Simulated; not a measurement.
# H_i (antibonding, by P) (−1) in a 54-atom cell of GaP (F-43m)

How does the lattice of GaP (F-43m) respond to H_i (antibonding, by P) at charge −1, and which states lie at the filling edge? The model is a cell of 54 host atoms with 1 H put in.

Main program and level: unnamed code; plane-wave PAW DFT, r2SCAN and HSE06; relaxation and single points of a defect supercell at fixed charge in a uniform background.

**1. The structure**

The cell holds 55 atoms: 27 Ga, 27 P and 1 H. Cell: a = 11.565 Å, b = 11.565 Å, c = 11.565 Å, α = 60.0°, β = 60.0°, γ = 60.0°. It derives from GaP (space group F-43m). Nearest the centre at fractional (0.533, 0.533, 0.200): H55 at 0.00 Å, P26 at 1.43 Å, Ga33 at 2.32 Å, Ga45 at 2.32 Å, Ga49 at 2.32 Å, P30 at 2.81 Å, P8 at 2.81 Å, P20 at 2.81 Å. The cell carries charge −1.

As a file:

```xyz
55
Lattice="0.0000 8.1774 8.1774 8.1774 0.0000 8.1774 8.1774 8.1774 0.0000" Properties=species:S:1:pos:R:3 pbc="T T T"
Ga    0.0000    0.0000    0.0000
P     4.0887    4.0887    4.0887
Ga    2.7258    2.7258    0.0000
P     6.8145    6.8145    4.0887
Ga    5.4517    5.4517    0.0000
P     9.5404    9.5404    4.0887
Ga    2.7258    0.0000    2.7258
P     6.8145    4.0887    6.8145
Ga    5.4516    2.7258    2.7258
P     9.5403    6.8145    6.8145
Ga    8.1774    5.4517    2.7258
P    12.2662    9.5404    6.8145
Ga    5.4517    0.0000    5.4517
P     9.5404    4.0887    9.5404
Ga    8.1774    2.7258    5.4517
P    12.2662    6.8145    9.5404
Ga   10.9033    5.4517    5.4517
P    14.9920    9.5404    9.5404
Ga    0.0000    2.7258    2.7258
P     4.0887    6.8145    6.8145
Ga    2.7258    5.4516    2.7258
P     6.8145    9.5403    6.8145
Ga    5.4517    8.1774    2.7258
P     9.5404   12.2662    6.8145
Ga    2.7258    2.7258    5.4516
P     6.8145    6.8145    9.5403
Ga    5.4516    5.4516    5.4516
P     9.5403    9.5403    9.5403
Ga    8.1774    8.1774    5.4516
P    12.2662   12.2662    9.5403
Ga    5.4517    2.7258    8.1774
P     9.5404    6.8145   12.2662
Ga    8.1774    5.4516    8.1774
P    12.2662    9.5403   12.2662
Ga   10.9033    8.1774    8.1774
P    14.9920   12.2662   12.2662
Ga    0.0000    5.4517    5.4517
P     4.0887    9.5404    9.5404
Ga    2.7258    8.1774    5.4517
P     6.8145   12.2662    9.5404
Ga    5.4517   10.9033    5.4517
P     9.5404   14.9920    9.5404
Ga    2.7258    5.4517    8.1774
P     6.8145    9.5404   12.2662
Ga    5.4516    8.1774    8.1774
P     9.5403   12.2662   12.2662
Ga    8.1774   10.9033    8.1774
P    12.2662   14.9920   12.2662
Ga    5.4517    5.4517   10.9033
P     9.5404    9.5404   14.9920
Ga    8.1774    8.1774   10.9033
P    12.2662   12.2662   14.9920
Ga   10.9033   10.9033   10.9033
P    14.9920   14.9920   14.9920
H     5.9889    5.9889    8.7147
```

Known beforehand: the electronic dielectric constant, 10.68, and the static one, 12.72, computed on the host (DFPT, PBEsol).

The cell's shortest repeat is 11.6 Å.

**2. Relaxation, r2SCAN**

Random displacements of about 0.05 Å break the site symmetry at the start, so that the relaxation can reach a distorted minimum if there is one. Forces are taken on a 2×2×2 shifted mesh. The cell holds 1 electron more than the neutral one, with a uniform background that keeps it neutral on the whole.

The input, qm1.relax/input.yaml:

```yaml
crystal:
  lattice:
    - [0.0, 2.7258125, 2.7258125]
    - [2.7258125, 0.0, 2.7258125]
    - [2.7258125, 2.7258125, 0.0]
  atoms:
    - { symbol: Ga, position: [0.0, 0.0, 0.0] }
    - { symbol: P, position: [0.75, 0.75, 0.75] }
  supercell: [3, 3, 3]
  defects:
    - { interstitial: { symbol: H, position: [0.532852, 0.532852, 0.199519] } }
total_charge: -1
basis:
  ecutwfc: 500
  xc_grid: 2
hamiltonian:
  xc: r2scan
  pseudopotentials: { kind: paw, paw: { folder: soft_1 } }
kpoints:
  mp_grid: { grid: [2, 2, 2], shift: [0.5, 0.5, 0.5] }
scf:
  occupations: { method: fixed }
  max_iter: 100
output:
  forces: true
  charged_corrections:
    epsilon: 10.68
    static_epsilon: 12.72
    defect_position: [0.532852, 0.532852, 0.199519]
relax:
  f_tol: 0.02
  max_steps: 60
  random_displacement: { amplitude: 0.05, seed: 222 }
checkpoint:
  write: "../qm1.relax.run"
  compress: false
  write_wavefunctions: true
  write_every: 100000
```

The run is started by

```bash
dft run input.yaml --threads 32 --pin off --max-ram 84787MiB --backend cuda --events-out ev --progress --plain --runs-dir out --max-vram 78GiB
```

Numbers of over 12 decimals in the logs are rounded to 6 here.

What it wrote:

```text
[... repeated set-up lines and file paths are left out, and long positions are rounded to six places ...]
Engine: dft, aarch64-unknown-linux-gnu
Pseudopotentials: kind: paw
Pseudopotential: Ga, paw, valence charge 13, recommended cutoff 500 eV (meta_gga), soft_1/Ga.paw
Pseudopotential: P, paw, valence charge 5, recommended cutoff 500 eV (meta_gga), soft_1/P.paw
Pseudopotential: H, paw, valence charge 1, recommended cutoff 500 eV (meta_gga), soft_1/H.paw
Functional definition: r2SCAN
  parameter k0 = 0.174
  parameter k1 = 0.065
  parameter a1 = 4.9479
  exchange = r2scan_x(k0 = k0, k1 = k1, a1 = a1)
  correlation = r2scan_c
[...]
Crystal: 55 atoms, lattice volume = 1093.658 Å³
Basis set: ecut = 500 eV, 27725 PW (Γ), exchange–correlation on 180×180×180 points (8 copies of the dense FFT grid, shifted against one another)
Bands: 299, of which v1, the nominal top of the filled ones, is band 244 counted from 1 (243 counted from 0)
Symmetry: 1 space group operations
k-points: 4 of 8 (time reversal used)
Non-local potential: Ga, projectors of the file, l = 0: 2, l = 1: 2, l = 2: 3, l = 3: 1
Non-local potential: P, projectors of the file, l = 0: 2, l = 1: 2, l = 2: 1
Non-local potential: H, projectors of the file, l = 0: 2, l = 1: 1
PAW form: soft (Blöchl's): semilocal exchange-correlation on the pseudo side does not see the compensation charge
PAW frozen core: Ga, regenerated for the run's functional (the file was generated under x = pbe(κ = 0.804, μ = 0.219515), c = pbe(β = 0.066725))
PAW frozen core: P, regenerated for the run's functional (the file was generated under x = pbe(κ = 0.804, μ = 0.219515), c = pbe(β = 0.066725))
PAW one-centre angular grid: Ga, 590 points (default); XC on 160 Gauss nodes
PAW one-centre angular grid: P, 302 points (default); XC on 160 Gauss nodes
PAW one-centre angular grid: H, 302 points (default); XC on 160 Gauss nodes
Initial density: superposition of atomic densities (chi_scale 0.1, normalization cell, long waves kept (reshape's long-wave potential 0.02 eV rms))
Initial wavefunctions: pseudopotential atomic-orbital guess
[...]
Functional: x = r2scan, c = r2scan; τ floored in thin density (d = 2e-4 eV/Å³)
SCF iter   1: F=—  HF=-122867.103879 eV  |Δ(HF+E_count)|=         —  Δρ=4.62e-2  dr2=1.84e1  dr2_τ=5.18e-1  Hψ=3557
preconditioner: auto → Resta (q_TF=auto, 2.385 Å⁻¹)  ε∞=4.0  [insulator: Δε(μ)=0.811 eV  Ē_g=14.377 eV  n_scr=258 (ndim 8)  ℏωp=24.8 eV  f_vac=0.000  ε∞_Penn≈4.0]
SCF iter   2: F=—  HF=-122866.919717 eV  |Δ(HF+E_count)|=   1.84e-1  Δρ=2.80e-2  dr2=5.85e0  dr2_τ=3.33e-2  Hψ=1546
[...]
SCF iter   8: F=-122867.620537 eV  HF=-122867.620535 eV  |Δ(HF+E_count)|=   4.79e-5  Δρ=2.30e-5  dr2=4.45e-6  dr2_τ=9.76e-8  Hψ=4903
SCF 1 converged in 8 iterations: F = -122867.620537 eV  dr2 = 4.45e-6
  greatest PAW one-centre occupation: 0.993 electrons in one spin orbital (limit 2), on the Ga atom at site 48 (counted from 0), in its partial waves of l = 2
relax step   1: F+E_penalty+E_count = -122867.62053734 eV  Δ(F+E_penalty+E_count) = +0.000e0 eV  max|allowed force component| = 1.284e0 eV/Å  Δτ_max = 0.0000 Å  (8 SCF iters, dr2 threshold 1.00e-5 eV, accepted)
[... the SCF cycles and remarks between the steps are left out from here to the last step ...]
relax step   2: F+E_penalty+E_count = -122868.72676967 eV  Δ(F+E_penalty+E_count) = -1.106e0 eV  max|allowed force component| = 6.958e-1 eV/Å  Δτ_max = 0.1948 Å  (6 SCF iters, dr2 threshold 1.00e-4 eV, accepted)
relax step   3: F+E_penalty+E_count = -122869.01782643 eV  Δ(F+E_penalty+E_count) = -2.911e-1 eV  max|allowed force component| = 2.308e-1 eV/Å  Δτ_max = 0.2000 Å  (6 SCF iters, dr2 threshold 3.03e-5 eV, accepted)
relax step   4: F+E_penalty+E_count = -122869.06120325 eV  Δ(F+E_penalty+E_count) = -4.338e-2 eV  max|allowed force component| = 8.500e-2 eV/Å  Δτ_max = 0.1510 Å  (6 SCF iters, dr2 threshold 5.86e-6 eV, accepted)
relax step   5: F+E_penalty+E_count = -122869.04990992 eV  Δ(F+E_penalty+E_count) = +1.129e-2 eV  max|allowed force component| = 2.452e-1 eV/Å  Δτ_max = 0.0519 Å  (6 SCF iters, dr2 threshold 7.95e-7 eV, rejected (line search))
[...]
SCF iter   1: F=—  HF=-122869.030310 eV  |Δ(HF+E_count)|=         —  Δρ=1.24e-3  dr2=7.40e-3  dr2_τ=1.51e-2  Hψ=2565
[...]
SCF iter   7: F=-122869.064389 eV  HF=-122869.064389 eV  |Δ(HF+E_count)|=   1.92e-7  Δρ=2.40e-6  dr2=6.73e-8  dr2_τ=9.61e-10  Hψ=5206
SCF 6 converged in 7 iterations: F = -122869.064389 eV  dr2 = 6.73e-8
relax step   6: F+E_penalty+E_count = -122869.06438918 eV  Δ(F+E_penalty+E_count) = -3.186e-3 eV  max|allowed force component| = 1.089e-2 eV/Å  Δτ_max = 0.0115 Å  (7 SCF iters, accepted)
[...]
NSCF: frozen V_eff on 4 k-points
the band table was solved once a step of the walk had ended and its energy, with any forces and stress, was formed, with the checks that follow a solve (5801 applications of the Hamiltonian). They found nothing against the state; [...]
[...]
iter 1 solved again at ethr=1.38e-11 eV; its pass at ethr=3.10e-3 eV (dr2=6.72e-8 eV) is discarded
SCF iter   1: F=—  HF=-122869.064389 eV  |Δ(HF+E_count)|=         —  Δρ=2.40e-6  dr2=6.73e-8  dr2_τ=9.62e-10  Hψ=4018
[...]
SCF iter   2: F=-122869.064389 eV  HF=-122869.064389 eV  |Δ(HF+E_count)|=   2.51e-8  Δρ=1.56e-6  dr2=2.69e-8  dr2_τ=2.46e-10  Hψ=3252
SCF 7 converged in 2 iterations: F = -122869.064389 eV  dr2 = 2.69e-8
[...]
NSCF: frozen V_eff on 4 k-points
the band table was solved once a step of the walk had ended and its energy, with any forces and stress, was formed, with the checks that follow a solve (4302 applications of the Hamiltonian). They found nothing against the state; [...]
SCF converged after 2 iterations
Free energy (F): -122869.064389 eV
Harris-Foulkes:  -122869.064389 eV  (|F-HF|=1.53e-8)
Internal energy: -122869.064389 eV  (E = F + TS)
E sigma→0 (E₀):  -122869.064389 eV
Fermi energy:    7.980930 eV
--- Per-component energies (eV) ---
  E_band       = -1813.271144
  E_kinetic    = 4892.358417
  E_local      = -45263.712152  (includes V_loc(G=0)·N_el)
  E_nonlocal   = -1597.309902
  E_hartree    = 27480.643902
  E_xc         = -3415.836137
  E_vxc        = -3354.676313  (∫ρ·V_xc dr)
  E_paw        = -69465.929372  (= ΣΔE_a)
  E_vpaw       = -11612.165976  (= ΣTr[D̂ρ^β])
  E_aug_tail   = 0.000761  (compensation charges beyond the density's cutoff)
  E_vtau       = 160.945979  (kinetic-family band-sum trace: ∫τ·v_τ [+ j·A + Jᵃ·Aᵃ] dr)
  E_ewald      = -35479.194402
  E_core_change = -20.085504  (= ΣΔE_core)
  E_smearing   = -0.000000  (= −TS)
  E_closure    = -0.000000  (closes the sum)
  E_deformation_potential = -13.489210  (in the stress; not in F)
  Σ components = -122869.064389   (vs F -122869.064389, Δ=0.00e0)
--- Forces (eV/Å), atoms counted from 1 ---
  atom   1  Ga     0.00082368     0.00046821    -0.00186650
  atom   2  P      0.00035097     0.00125867     0.00023652
  [... 4 atoms left out ...]
  [... 49 more lines of this table ...]
  max |Σ_I F_I| component: 3.59e-4 eV/Å
--- Charged-cell corrections in eV (Makov–Payne, q = -1.000 e, ε = 12.720) ---
  F (periodic)     = -122869.064389  (uncorrected; the corrections below are reported, never added to it)
  E_corr1          = +0.158677  (monopole, q²α_M/2εL)
  F Makov-Payne    = -122868.905712  (F + E_corr1; no measured alignment; for a localised charge, not one spread in a band: unchecked)
  no potential alignment in this run, which stands beside a crystal: run the host's input off dft write-host-input, and read the two finished runs by dft place-levels (neither reads a slab, a wire or a sheet, whose cell leaves a vacuum)
--- Band table (eV) ---
  k-point 0: bands = ["-8.2747", "-8.2644", "-8.2644", "-8.2607", "-8.2461", "-8.2460", "-8.2459", "-8.2378", "-8.2377", "-8.2371", [... rest cut ...]
  k-point 1: bands = ["-8.2752", "-8.2666", "-8.2641", "-8.2621", "-8.2478", "-8.2477", "-8.2446", "-8.2383", "-8.2359", "-8.2328", [... rest cut ...]
--- Relaxed structure (6 steps of the walk, 5 accepted, 0 SCFs on fresh bases) ---
  F+E_penalty+E_count = -122869.06438918 eV   max|allowed force component| = 1.089e-2 eV/Å
  atoms:
    - { symbol: Ga, position: [0.000222, 0.001178, 0.001878] }
    - { symbol: P, position: [0.250518, 0.251459, 0.251580] }
    [... 4 atoms left out ...]
  [... 49 more lines of this table ...]
```

The job ended after 9.1 s (1 × NVIDIA GB200 with 32 threads of Arm Neoverse V2, shared host; peak memory 3 GiB).

Step by step:

```csv
step,energy less that of the first step (eV),largest force component (eV/Å)
1,0.0000,1.2843
2,-1.1062,0.6958
3,-1.3973,0.2308
4,-1.4407,0.0850
5,-1.4294,0.2452
6,-1.4439,0.0109
```

Relaxation step 5 was tried and not accepted.

The atoms that moved most (Å, from the sites as typed, ahead of the random displacement, the mean shift of all atoms taken out):

```csv
atom,dx,dy,dz,length
H55,-0.323,-0.323,-0.323,0.559
P26,-0.250,-0.250,-0.250,0.433
Ga51,-0.147,-0.147,-0.148,0.256
Ga45,-0.029,0.065,-0.029,0.077
Ga33,0.065,-0.029,-0.029,0.077
Ga49,-0.029,-0.029,0.065,0.077
Ga9,0.027,0.010,0.039,0.049
Ga21,0.010,0.028,0.039,0.049
```

The largest force component ends at 0.0109 eV/Å, within the tolerance of 0.02 eV/Å. The energy fell by 1.44 eV, counted from the randomly displaced start.

Neighbours of H55 at the end:

```csv
atom,distance (Å)
P26,1.556
P8,2.532
P20,2.532
P30,2.532
Ga33,2.599
Ga45,2.599
Ga49,2.599
Ga27,2.920
Ga43,2.920
Ga31,2.920
```

(Part 1 of 2 ends here.)

[Logs are printed without paths, hosts, clocks, repeated set-up lines and the standing remarks that a program may print on its own settings, such as how far it seeks lower states.]

[Hosts, paths, dates, database ids (printed as entryN), source tags and the programs' standing remarks are cut or masked in the printed files.]

[A defect's name tells the site on which it was built; relaxed atoms can leave that site.]

[For some hosts the program warned that the k-mesh of the response run may be too coarse for force constants and the static dielectric constant; such warnings are not shown here.]
